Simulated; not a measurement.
# LuN (Fm-3m): the cell at rest

Wanted: the relaxed cell of LuN (Fm-3m).

Program: an electronic-structure code. Level of theory: DFT PBEsol, scalar-relativistic, plane waves, PAW; PAW set soft_1. Results are calculated unless marked as measured.

This is a report of a sequence of runs, with most program output left out.

## (1) Set-up

The structure is cubic, space group Fm-3m (No. 225). The conventional cell has a = 4.766 Å, b = 4.766 Å, c = 4.766 Å, α = 90.00°, β = 90.00°, γ = 90.00°. Nearest to Lu lie 6 N at 2.38 Å. N has 6 Lu at 2.38 Å nearest. Farther neighbours and most contacts between anions are not listed.

## (2) Probe on a coarse mesh

First a cheap look: the gap decides the mesh and the occupations, the pressure tells how far the cell has to move.

The input, input.yaml:

```yaml
crystal:
  lattice:
    - [0.0, 2.383, 2.383]
    - [2.383, 0.0, 2.383]
    - [2.383, 2.383, 0.0]
  atoms:
    - { symbol: Lu, position: [0.0, 0.0, 0.0] }
    - { symbol: "N", position: [0.5, 0.5, 0.5] }
kpoints:
  mp_grid: { grid: [6, 6, 6] }
hamiltonian:
  xc: pbesol
  pseudopotentials: { kind: paw, paw: { folder: soft_1 }, xc_functional: pbe }
scf:
  occupations: { method: gaussian, width: 0.1 }
output:
  forces: true
  stress: true
  eigenvalues: true
```

Run with:

```
$ dft run input.yaml --threads 4 --pin off --max-ram 10240MiB --backend cpu --events-out ev --progress --plain --runs-dir out
```

Run time: 0.42 s. Hardware: 4 threads of Arm Neoverse V2, shared host; peak memory 0.28 GiB; 0.97 s of CPU time.

Numbers from this step:

```
pressure          : -7.020 GPa
volume per atom   : 13.53 Å³
gap on the k-mesh : 0 eV
```

The coarse mesh shows no gap and a pressure of -7.0 GPa.

## (3) Bringing the structure to rest

The cell and atoms are relaxed, since residual forces and stress would shift the frequencies.

input.yaml, the sections that differ from step 2:

```yaml
kpoints:
  mp_grid: { grid: [16, 16, 16] }
output:
  forces: true
  stress: true
  eigenvalues: true
  write_density: true
  write_potential: true
  elf: true
  volumetric_format: npy
relax:
  adjacent_minimum: "off"
  f_tol: 0.005
  max_steps: 80
  cell: { stress_tol: 0.05 }
# crystal, hamiltonian, scf: as in step 2
```

Wall time 9.5 s (4 threads); peak memory 0.4 GiB; 35 s of CPU time.

The steps of the relaxation:

| step | energy less that of the first step (eV) | largest force component (eV/Å) | pressure (GPa) | volume (Å³) |
| --- | --- | --- | --- | --- |
| 1 | 0.0000 | 0.0000 | -6.91 | 27.06 |
| 2 | -0.0155 | 0.0000 | 5.30 | 25.30 |
| 3 | -0.0255 | 0.0000 | -0.30 | 26.04 |
| 4 | -0.0256 | 0.0000 | -0.01 | 26.00 |
| 5* | -0.0241 | 0.0000 | -0.07 | 26.00 |
| 6 | -0.0241 | 0.0000 | 0.00 | 25.98 |
| 7* | -0.0241 | 0.0000 | 0.00 | 25.98 |

Relaxation steps marked * repeat the geometry before them on a plane-wave basis chosen anew for their cell, so energy and pressure can jump there.

The run keeps the 48 symmetry operations that it works with, so distortions that break them were not tested.

| conventional cell, symmetrised | before | after | change |
| --- | --- | --- | --- |
| a (Å) | 4.766 | 4.702 | -1.3 % |
| b (Å) | 4.766 | 4.702 | -1.3 % |
| c (Å) | 4.766 | 4.702 | -1.3 % |
| volume (Å³/atom) | 13.53 | 12.99 | -4.0 % |

Final coordinates:

```cif
data_structure
_symmetry_space_group_name_H-M 'P 1'
_symmetry_Int_Tables_number 1
_cell_length_a 3.3246
_cell_length_b 3.3246
_cell_length_c 3.3246
_cell_angle_alpha 60.000
_cell_angle_beta 60.000
_cell_angle_gamma 60.000
_cell_volume 25.98
loop_
_atom_site_label
_atom_site_type_symbol
_atom_site_fract_x
_atom_site_fract_y
_atom_site_fract_z
_atom_site_occupancy
Lu1 Lu 0.00000 0.00000 0.00000 1
N2 N 0.50000 0.50000 0.50000 1
```

Numbers from this step:

- pressure: -3.49e-4 GPa
- volume per atom: 12.99 Å³

Electrostatic potential energy in the ac plane of the conventional cell at fractional y = 0.000, with atoms of Lu and N within 0.2 Å of it. With pseudopotentials it is smooth inside the atoms' cores, unlike the true potential.

Ten even steps from '_' (-70 eV) to '@' (18 eV), each cell a mean:
```
__::**@@@@##====**@@@@%%==__
--++##@@@@@@####%%@@@@%%**==
##%%@@@@@@@@@@@@@@@@@@@@%%%%
@@@@@@@@@@@@@@%%@@@@@@@@@@@@
@@@@@@@@@@##**++##%%@@@@@@@@
++##@@@@%%++::..--##@@@@%%**
--++@@@@##--____..++%%@@##==
==**@@@@%%==____::**@@@@##==
##%%@@@@%%**==--++##@@@@@@##
@@@@@@@@@@%%%%##%%@@@@@@@@@@
%%@@@@@@@@@@@@@@@@@@@@@@@@@@
++##%%@@@@@@@@@@@@@@@@@@##**
..--##@@@@%%**++##@@@@%%++::
__..++%%@@##==--++@@@@##--__
```
Columns run along a (4.7 Å; values clipped at the 3rd and 97th percentile), rows up along c (4.7 Å), edges of the conventional cell, whose origin can differ from the input's. Atoms in or near the plane, at fractional coordinates: Lu at (0.00, 0.00), Lu at (0.50, 0.50), N at (0.50, 0.00), N at (0.00, 0.50).

ELF in the ac plane of the conventional cell at fractional y = 0.000, with atoms of Lu and N within 0.2 Å of it. It is the smooth field of the valence electrons, not physical close to the nuclei.

Ten even steps from '_' (0.09) to '@' (0.85), each cell a mean:
```
@@@@**..++@@++==%%%%::--@@@@
@@%%--__==%%@@@@@@##....**@@
==::____::==++++++--____..--
::::..______......______..::
%%%%**..__--**##++..__--##%%
##@@%%::::%%@@@@@@++..++@@%%
..##%%::==@@@@%%@@##..++@@==
==%%%%::--@@@@@@@@**..++@@++
@@@@##....**@@@@%%--__==%%@@
++++--____..--==::____::==++
....______..::::::..______..
##++..__--##%%%%%%**..__--**
@@@@++..++@@%%##@@%%::::%%@@
%%@@##..++@@==..##%%::==@@@@
```
Columns run along a (4.7 Å), rows up along c (4.7 Å), edges of the conventional cell, whose origin can differ from the input's. Atoms in or near the plane, at fractional coordinates: Lu at (0.00, 0.00), Lu at (0.50, 0.50), N at (0.50, 0.00), N at (0.00, 0.50).

Valence density in the ac plane of the conventional cell at fractional y = 0.000, with atoms of Lu and N within 0.2 Å of it. It is the smooth field of the valence electrons, not physical close to the nuclei.

Ten steps, logarithmic in the rise over the least value, from '0' (0 e/Å³) to '9' (42 e/Å³), each cell a mean:
```
97311344321258
64200133210135
21000011100012
10000011000001
21000234310012
43101477630123
44212699741134
43212589731134
32101356420013
11000122100001
10000011000001
43100122100023
76301234310147
97411344421269
```
Columns run along a (4.7 Å), rows up along c (4.7 Å), edges of the conventional cell, whose origin can differ from the input's. Atoms in or near the plane, at fractional coordinates: Lu at (0.00, 0.00), Lu at (0.50, 0.50), N at (0.50, 0.00), N at (0.00, 0.50).

In this step the volume went from 13.53 to 12.99 Å³/atom.

## (4) Tight relaxation

Phonons need a cell at rest on their own settings, so the relaxation is repeated with tight tolerances on forces and stress, using the mesh and the filling of the phonon run that follows.

input.yaml, the sections that differ from step 3:

```yaml
crystal:
  lattice:
    - [0.0, 2.3508731303, 2.3508731303]
    - [2.3508731303, 0.0, 2.3508731303]
    - [2.3508731303, 2.3508731303, 0.0]
  atoms:
    - { symbol: Lu, position: [0.0, 0.0, 0.0] }
    - { symbol: "N", position: [0.5, 0.5, 0.5] }
scf:
  occupations: { method: methfessel_paxton, width: 0.2 }
relax:
  adjacent_minimum: "off"
  f_tol: 0.001
  max_steps: 60
  cell: { stress_tol: 0.01 }
# kpoints, hamiltonian, output: as in step 3
```

It took 3.1 s on 4 threads; peak memory 0.39 GiB.

Little changed from the start: no atom moved by 0.005 Å and no cell edge by 0.1 %.

Numbers from this step:

* pressure: 0.003813 GPa

Valence density in the ac plane of the conventional cell at fractional y = 0.000, with atoms of Lu and N within 0.2 Å of it. It is the smooth field of the valence electrons, not physical close to the nuclei.

Values in e/Å³, 13 rows by 14 columns, each cell a mean:
```
29 12  2  0  1  1  3  3  2  1  0  1  5 21
 6  3  1  0  0  1  1  1  1  0  0  0  2  5
 1  1  0  0  0  0  0  1  0  0  0  0  0  1
 1  0  0  0  0  0  1  1  1  0  0  0  0  0
 1  1  0  0  0  1  5  6  3  1  0  0  1  1
 3  2  1  0  1  5 20 28 11  2  0  1  1  3
 3  3  1  0  1  7 30 41 16  3  1  1  2  3
 2  2  1  0  1  3 11 15  7  1  0  0  1  2
 1  1  0  0  0  1  2  2  1  0  0  0  0  1
 0  0  0  0  0  0  0  0  0  0  0  0  0  0
 2  1  0  0  0  0  1  1  1  0  0  0  1  2
14  6  1  0  0  1  2  2  2  1  0  1  3 11
41 16  3  1  1  2  3  3  3  1  0  1  7 29
```
Columns run along a (4.7 Å), rows up along c (4.7 Å), edges of the conventional cell, whose origin can differ from the input's. Atoms in or near the plane, at fractional coordinates: Lu at (0.00, 0.00), Lu at (0.50, 0.50), N at (0.50, 0.00), N at (0.00, 0.50).

ELF in the ac plane of the conventional cell at fractional y = 0.000, with atoms of Lu and N within 0.2 Å of it. It is the smooth field of the valence electrons, not physical close to the nuclei.

Values, 13 rows by 14 columns, each cell a mean:
```
0.81 0.84 0.61 0.19 0.53 0.78 0.56 0.44 0.73 0.73 0.27 0.35 0.78 0.82
0.78 0.67 0.32 0.13 0.45 0.73 0.77 0.77 0.77 0.63 0.23 0.18 0.52 0.74
0.34 0.23 0.11 0.11 0.24 0.38 0.43 0.44 0.41 0.31 0.15 0.09 0.18 0.30
0.42 0.39 0.31 0.16 0.09 0.16 0.28 0.32 0.24 0.12 0.10 0.22 0.36 0.41
0.76 0.76 0.63 0.23 0.16 0.50 0.74 0.76 0.65 0.33 0.13 0.43 0.73 0.77
0.44 0.72 0.73 0.27 0.34 0.78 0.83 0.80 0.83 0.60 0.19 0.52 0.79 0.59
0.22 0.66 0.74 0.28 0.40 0.81 0.80 0.75 0.84 0.67 0.22 0.54 0.77 0.41
0.67 0.79 0.70 0.26 0.27 0.69 0.83 0.84 0.80 0.48 0.16 0.50 0.78 0.72
0.67 0.64 0.50 0.19 0.11 0.32 0.53 0.58 0.44 0.18 0.11 0.36 0.60 0.66
0.26 0.22 0.16 0.11 0.13 0.19 0.24 0.25 0.21 0.16 0.12 0.14 0.19 0.24
0.56 0.43 0.19 0.11 0.34 0.58 0.65 0.66 0.63 0.50 0.20 0.10 0.29 0.51
0.83 0.79 0.48 0.16 0.49 0.79 0.74 0.67 0.78 0.70 0.26 0.25 0.68 0.83
0.74 0.84 0.66 0.22 0.53 0.78 0.43 0.23 0.65 0.74 0.28 0.40 0.81 0.81
```
Columns run along a (4.7 Å), rows up along c (4.7 Å), edges of the conventional cell, whose origin can differ from the input's. Atoms in or near the plane, at fractional coordinates: Lu at (0.00, 0.00), Lu at (0.50, 0.50), N at (0.50, 0.00), N at (0.00, 0.50).

Electrostatic potential energy in the ac plane of the conventional cell at fractional y = 0.000, with atoms of Lu and N within 0.2 Å of it. With pseudopotentials it is smooth inside the atoms' cores, unlike the true potential.

Ten even steps from '_' (-70 eV) to '@' (18 eV), each cell a mean:
```
__::**@@@@%%====**@@@@%%==__
==++%%@@@@@@%%##@@@@@@%%##==
%%%%@@@@@@@@@@@@@@@@@@@@@@%%
@@@@@@@@@@@@%%%%%%@@@@@@@@@@
##@@@@@@@@##====++%%@@@@@@%%
==**@@@@%%==____::**@@@@%%++
--++@@@@##--____..++%%@@##==
++##@@@@%%++::..--##@@@@%%**
@@@@@@@@@@%%****##%%@@@@@@@@
@@@@@@@@@@@@@@@@@@@@@@@@@@@@
**##%%@@@@@@@@@@@@@@@@@@%%**
..==##@@@@%%**++##@@@@%%++::
__..++%%@@##==--++@@@@##--__
```
Columns run along a (4.7 Å; values clipped at the 3rd and 97th percentile), rows up along c (4.7 Å), edges of the conventional cell, whose origin can differ from the input's. Atoms in or near the plane, at fractional coordinates: Lu at (0.00, 0.00), Lu at (0.50, 0.50), N at (0.50, 0.00), N at (0.00, 0.50).

The forces vanish by symmetry and the pressure is 0.004 GPa, within the tolerances set. The cell now holds 12.99 Å³/atom.

## (5) Results

| Item | Value |
| --- | --- |
| space group after relaxation (within 0.01 Å) | Fm-3m |
| lattice constant a | 4.702 Å |
| lattice constant b | 4.702 Å |
| lattice constant c | 4.702 Å |
| volume per atom | 13.0 Å³ |

In words: The forces vanish by symmetry and the pressure is 0.004 GPa, within the tolerances set. The cell now holds 12.99 Å³/atom. The relaxation keeps the symmetry of its start, so it says nothing on stability against lower symmetry. Spin-orbit coupling is left out, which can matter for the heavy elements here. The PAW files were made for PBE and serve the other functionals too.

[Logs are printed without paths, hosts, clocks, repeated set-up lines and the standing remarks that a program may print on its own settings, such as how far it seeks lower states.]

[Hosts, paths, dates, database ids (printed as entryN), source tags and the programs' standing remarks are cut or masked in the printed files.]
